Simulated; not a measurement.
# Charge state +2 of V_N in AlN (P6_3mc), part 2 of 2

Aim: the structure, spin and electronic states of V_N in AlN (P6_3mc) with charge +2. The model is a cell of 72 host atoms with 1 N taken out.

Plane-wave PAW DFT, r2SCAN; relaxation and single points of a defect supercell at fixed charge in a uniform background.

So far: Starting point; Relaxing the atoms, r2SCAN.

## (2) Relaxing the atoms, r2SCAN (continued)

Level of this step: plane-wave PAW DFT, r2SCAN; relaxation of all atoms of a defect supercell at fixed charge in a uniform background.

Step by step:

```csv
step,energy less that of the first step (eV),largest force component (eV/Å)
1,0.0000,2.0256
2,-2.3635,1.4484
3,-3.2379,0.8586
4,-3.4109,0.1878
5,-3.4215,0.1164
6,-3.4259,0.0648
7,-3.4266,0.0501
8,-3.4270,0.0035
9,-3.4270,0.0035
```

The atoms that moved most (Å, from the sites as typed, ahead of the random displacement, the mean shift of all atoms taken out):

```csv
atom,dx,dy,dz,length
Al33,0.000,0.000,-0.399,0.399
Al26,-0.001,-0.178,0.074,0.193
Al57,0.153,0.089,0.074,0.192
Al34,-0.151,0.087,0.075,0.190
N38,-0.003,0.001,0.059,0.059
Al37,-0.037,0.021,-0.031,0.053
Al61,0.036,0.022,-0.030,0.052
Al30,-0.001,-0.042,-0.030,0.052
```

The largest force component ends at 0.0035 eV/Å, within the tolerance of 0.02 eV/Å. The energy fell by 3.43 eV, counted from the randomly displaced start.

The atoms nearest to the centre after the run:

```csv
atom,distance (Å)
Al26,2.076
Al34,2.077
Al57,2.080
Al33,2.303
N32,3.069
N39,3.072
N63,3.072
N28,3.083
N35,3.085
N59,3.086
N27,3.095
N58,3.098
N3,3.099
N11,3.102
N66,3.104
N42,3.104
```

## (3) Single point on the relaxed structure

The relaxed structure is kept and the sampling changed to a 2×2×2 shifted mesh. This run also reports how far each state near the gap is spread, and the spin density at the nuclei.

The sampling is now a 2×2×2 shifted mesh.

File qp2_M1.point/input.yaml:

```yaml
crystal:
  checkpoint: "../qp2_M1.relax.run"
  host: checkpoint
total_charge: 2
basis:
  ecutwfc: 500
  xc_grid: 2
hamiltonian:
  xc: r2scan
kpoints:
  mp_grid: { grid: [2, 2, 2], shift: [0.5, 0.5, 0.5] }
magnetization:
  spin_polarized: true
  initial_magnetization: 1
  spin_locking: { lock_magnetization: hard }
scf:
  occupations: { method: fermi_dirac, width: 0.01 }
  max_iter: 60
output:
  forces: true
  eigenvalues: true
  charged_corrections:
    epsilon: [4.48, 4.48, 4.71]
    static_epsilon: [8.13, 8.13, 9.66]
    defect_position: [0.555556, 0.444444, 0.440398]
  eigenstates: { localisation: true }
  populations: true
  efg: {}
checkpoint:
  read: "../qp2_M1.relax.run"
  write: "../qp2_M1.point.run"
  compress: false
  write_wavefunctions: false
  write_every: 100000
```

On the command line:

```console
$ dft run input.yaml --threads 4 --pin off --max-ram 7536MiB --backend cpu --events-out ev --progress --plain --runs-dir out
```

Numbers of over 12 decimals in the logs are rounded to 6 here.

Log:

```text
[...]
crystal.checkpoint: the structure is that of <dir>, a `relax` run, at its step 9: its result, under r2scan at a charge of 2 e; 71 atoms read, 0 with a starting moment; crystal.structure_sha256 for this input is
[...]
Crystal: 71 atoms, lattice volume = 749.039 Å³
Basis set: ecut = 500 eV, 18913 PW (Γ), exchange–correlation on 144×144×150 points (8 copies of the dense FFT grid, shifted against one another)
Bands: 212, of which v1, the nominal top of the filled ones, is band 141 counted from 1 (140 counted from 0)
Symmetry: 1 space group operations
[...]
k-points: 4 of 8 (time reversal used)
[...]
Stability of the state it starts from, as read at its close in the collinear treatment: not read, because the mixer in use, unlike msr1, does not test its closes by its own steps (another_mixer); its run was given moments
Starting moments: Σ|m| = 1 μB on 71 of 71 sites; this step starts from the density that it was given
[...]
SCF iter   9: F=-33052.700130 eV  HF=-33052.700130 eV  |F-HF|=4.16e-9  |Δ(HF+E_count)|=   1.67e-8  Δρ=7.79e-7 (↑7.79e-7 ↓7.64e-7)  dr2=1.61e-8  dr2_τ=1.18e-10  dr2_m=1.56e-10  M=1.000 μB ∫|m|=1.093 μB  ethr=1.78e-11  ⟨swp⟩=3.2  Hψ=3997  notcnv=0
SCF 1 converged in 9 iterations: F = -33052.700130 eV  dr2 = 1.61e-8
[...]
this state was not tested for a lower state beside it, because the mixer in use, unlike msr1, does not test its closes by its own steps (another_mixer; see scf.mixing.algorithm and scf.lower_state_search)
SCF converged after 9 iterations
Magnetization: 1.0000 μB (141.0000 up, 140.0000 down)
Absolute magnetization: 1.0967 μB (∫|ρ↑−ρ↓|, with the PAW one-centre terms)
[...]
Per-site moments (μB) at R_I (Å): [(-6.772025576763711e-5, 0.772538), (3.755104674235068e-5, 0.776578), (0.018429, 0.757238), [... 68 left out ...]
Free energy (F): -33052.700130 eV
[...]
Internal energy: -33052.700130 eV  (E = F + TS)
E sigma→0 (E₀):  -33052.700130 eV
Fermi energy:    8.032517 (↑ 9.296228, ↓ 7.661400) eV
[...]
--- Forces (eV/Å), atoms counted from 1 ---
  atom   1  Al     0.02613287    -0.01656571    -0.03014531
  atom   2  Al    -0.03140042     0.01673482    -0.01956654
  [... 23 atoms left out ...]
  atom  26  Al    -0.00107954    -0.00093846    -0.00207573
  [... 1 atom left out ...]
  atom  28  N     -0.02934301     0.04377925    -0.00664321
  [... 3 atoms left out ...]
  atom  32  N     -0.02789109     0.02305721     0.03509933
  atom  33  Al     0.03837417    -0.02338008    -0.02752449
  atom  34  Al    -0.03755098     0.01993889    -0.03315144
  atom  35  N     -0.03355518     0.02258498     0.02441746
  [... 3 atoms left out ...]
  atom  39  N     -0.03010486     0.01588085     0.01131469
  [... 17 atoms left out ...]
  atom  57  Al     0.00259359     0.00251300     0.00129701
  [... 1 atom left out ...]
  atom  59  N     -0.05094494     0.00045729    -0.00744833
  [... 3 atoms left out ...]
  atom  63  N     -0.03625279     0.01457642     0.03130995
  [... 8 atoms left out ...]
  max |Σ_I F_I| component: 1.37e-2 eV/Å
--- PAW observables at the nuclei: V_zz in 10²¹ V/m², potentials from the cell's mean, atoms counted from 1 ---
  [... 50 lines on atoms farther from the defect left out ...]
  atom  26  Al V_zz =    +7.249178   η = 0.0974   by run symmetry: allowed
            electrostatic potential = -1230.008389 V   contact ρ = 10065.019474 e/Å³   contact ρ_s (e/Å³): all electrons +0.274850, valence +0.264464
  [... 2 lines on atoms farther from the defect left out ...]
  atom  28  N  V_zz =    +0.786554   η = 0.7121   by run symmetry: allowed
[...]
atom  32  N  V_zz =    +0.914951   η = 0.4407   by run symmetry: allowed
[...]
atom  33  Al V_zz =    +8.651176   η = 0.0093   by run symmetry: allowed
[...]
atom  34  Al V_zz =    +7.172965   η = 0.0886   by run symmetry: allowed
[...]
atom  35  N  V_zz =    +0.786791   η = 0.6665   by run symmetry: allowed
[...]
atom  39  N  V_zz =    +0.934055   η = 0.4007   by run symmetry: allowed
[...]
atom  57  Al V_zz =    +7.242154   η = 0.0980   by run symmetry: allowed
[...]
atom  59  N  V_zz =    +0.786823   η = 0.7128   by run symmetry: allowed
[...]
atom  63  N  V_zz =    +0.916629   η = 0.4394   by run symmetry: allowed
[...]
F Makov-Payne    = n/a  (the rows are of the electrons' constant alone; dft place-levels tells what screens the charge)
[...]
--- Band table (eV; the first three rows and the last of 8) ---
[...]
[... further k-points left out ...]
--- Löwdin populations: 71 sites ---
  site symbol       q [e]    m [muB]
     0     Al      1.8226    -0.0017
     1     Al      1.8246    -0.0022
  [... 23 atoms left out ...]
    25     Al      1.9197     0.1756
  [... 1 atom left out ...]
    27      N      6.0661     0.0227
  [... 3 atoms left out ...]
    31      N      6.0547     0.0357
    32     Al      1.8661     0.0714
    33     Al      1.9231     0.1791
    34      N      6.0665     0.0229
  [... 3 atoms left out ...]
    38      N      6.0547     0.0361
  [... 17 atoms left out ...]
    56     Al      1.9200     0.1760
  [... 1 atom left out ...]
    58      N      6.0661     0.0227
  [... 3 atoms left out ...]
    62      N      6.0547     0.0357
  [... 8 atoms left out ...]
  spilling = 0.008831 (of n_electrons = 281.000000)
```

Wall time 2.9 min (4 threads of Arm Neoverse V1, shared host); peak memory 4.5 GiB.

The column dr2 measures how far the density is from self-consistency, as an energy; F and HF (Harris–Foulkes) agree once it is small.

Under r2SCAN at a 2×2×2 shifted mesh the largest force component on this structure is 0.05 eV/Å.

States next to the filling edge at the first k-point, on the run's own zero (eigenstates.tsv). The participation number counts the atoms that a state is spread over, of 71; bands count from 0.

```csv
spin,band,energy (eV),occupation,participation,largest share on,share
down,134,6.233,1.00,35.9,N7,0.05
down,135,6.245,1.00,34.7,N62,0.06
down,136,6.346,1.00,43.4,N38,0.04
down,137,6.441,1.00,34.7,N23,0.07
down,138,6.505,1.00,36.3,N23,0.05
down,139,6.592,1.00,37.4,N50,0.05
down,140,8.876,0.00,10.3,Al34,0.17
down,141,11.783,0.00,11.3,Al57,0.19
down,142,11.927,0.00,13.7,Al33,0.22
down,143,12.009,0.00,11.1,Al34,0.22
down,144,12.686,0.00,51.9,Al34,0.04
up,135,6.236,1.00,33.9,N62,0.06
up,136,6.331,1.00,43.5,N38,0.04
up,137,6.434,1.00,34.2,N23,0.07
up,138,6.497,1.00,36.1,N23,0.06
up,139,6.583,1.00,36.8,N50,0.05
up,140,7.347,1.00,12.7,Al34,0.15
up,141,11.245,0.00,8.7,Al57,0.22
up,142,11.458,0.00,8.6,Al34,0.26
up,143,11.591,0.00,10.5,Al33,0.26
up,144,12.667,0.00,50.2,Al34,0.04
up,145,12.854,0.00,63.9,Al36,0.03
```

Under r2SCAN at the first k-point of a 2×2×2 shifted mesh, the highest filled state is spin up, spread over 13 of 71 atoms, and the lowest empty one, 1.53 eV above it, is spin down, spread over 10 of 71 atoms.

Löwdin populations of the atoms near the centre, and their excess over far atoms of the same element, which can also hold differences between inequivalent host sites (the log counts sites from 0):

```csv
atom,distance from the centre (Å),electrons,excess
Al26,2.08,1.920,0.088
Al34,2.08,1.923,0.092
Al57,2.08,1.920,0.088
Al33,2.30,1.866,0.035
N32,3.07,6.055,-0.015
N39,3.07,6.055,-0.015
N63,3.07,6.055,-0.015
N28,3.08,6.066,-0.003
```

The atoms' spheres hold 0.30 of the 1 μB, none over 0.03 μB.

Isotropic hyperfine couplings from the contact spin densities (Fermi contact term with core polarisation, no dipolar part), the largest:

```csv
atom,isotope,distance from the centre (Å),contact spin density (e/Å³),A (MHz)
Al34,27Al,2.08,0.293,50.6
Al57,27Al,2.08,0.276,47.7
Al26,27Al,2.08,0.275,47.5
Al10,27Al,4.78,0.0686,11.8
Al41,27Al,4.78,0.0686,11.8
Al36,27Al,3.11,0.0667,11.5
Al18,27Al,4.78,0.0627,10.8
Al33,27Al,2.30,-0.0484,-8.4
N39,14N,3.07,0.0976,4.7
N63,14N,3.07,0.0962,4.6
```

From the caveats of place-levels on the r2SCAN run of this state at a 2×2×2 shifted mesh, each cut to its opening words:

- charge +2 (1 μB): it parts from the run that its charge is read beside by 2 carriers, of which the mean alone is read, by its potential at epsilon [4.48, 4.48, 4.71], taken for [...]
- charge +2 (1 μB): its alignment with the host at atomic sites is doubtful: the mean over the far sites moves by -0.0592 eV from their farther parts to their nearer, more than [...]
- charge +2 (1 μB): flagged: stability check not made

## (4) Summary of results

| Item | Value |
| --- | --- |
| charge | +2 |
| total moment | 1.00 μB, locked in the input |
| energy gained in the first finished relaxation of this state as set up | 3.43 eV, from the randomly displaced start |
| largest displacement from the ideal sites | 0.40 Å |
| atoms nearest to the centre | Al 2.08, Al 2.08, Al 2.08, Al 2.30, N 3.07, N 3.07, N 3.07, N 3.08, N 3.09, N 3.09, N 3.10, N 3.10, N 3.10, N 3.10 Å |
| correction by place-levels, image charge and alignment (r2SCAN) | 0.74 eV |
| highest filled state at the first k-point | spin up, spread over 13 of 71 atoms |
| lowest empty state at the first k-point | 1.53 eV above it, spin down, spread over 10 of 71 atoms |
| largest contact hyperfine coupling | 51 MHz (27Al, Al34) |

**Reading.** At charge +2 the cell relaxes by 3.43 eV from its start (a figure that depends in part on that start) in its first finished relaxation; after the last one (r2SCAN) atoms stand up to 0.40 Å from the ideal sites; at the first k-point the highest filled state is spread over 13 of 71 atoms and the lowest empty one lies 1.53 eV above it. place-levels (r2SCAN) holds charge +2 at 1 μB, and puts (+3/+2) at -0.02 eV and (+2/+1) at 0.35 eV above the valence top, with a gap of 4.88 eV. The energy fell by 3.427 eV from the randomly displaced start; against the sites as typed, Al33 ends farthest off, by 0.40 Å, once the mean shift is taken out. Against a neutral run at the same places, place-levels reads the difference in charge as narrow (1.60 Å where it is widest against the cell, wide from 1.72 Å); the carrier so read can be that of either run. Keep in mind: r2SCAN makes the gap too small and tends to spread out bound carriers.

[Logs are printed without paths, hosts, clocks, repeated set-up lines and the standing remarks that a program may print on its own settings, such as how far it seeks lower states.]

[Hosts, paths, dates, database ids (printed as entryN), source tags and the programs' standing remarks are cut or masked in the printed files.]

[A defect's name tells the site on which it was built; relaxed atoms can leave that site.]

[For some hosts the program warned that the k-mesh of the response run may be too coarse for force constants and the static dielectric constant; such warnings are not shown here.]
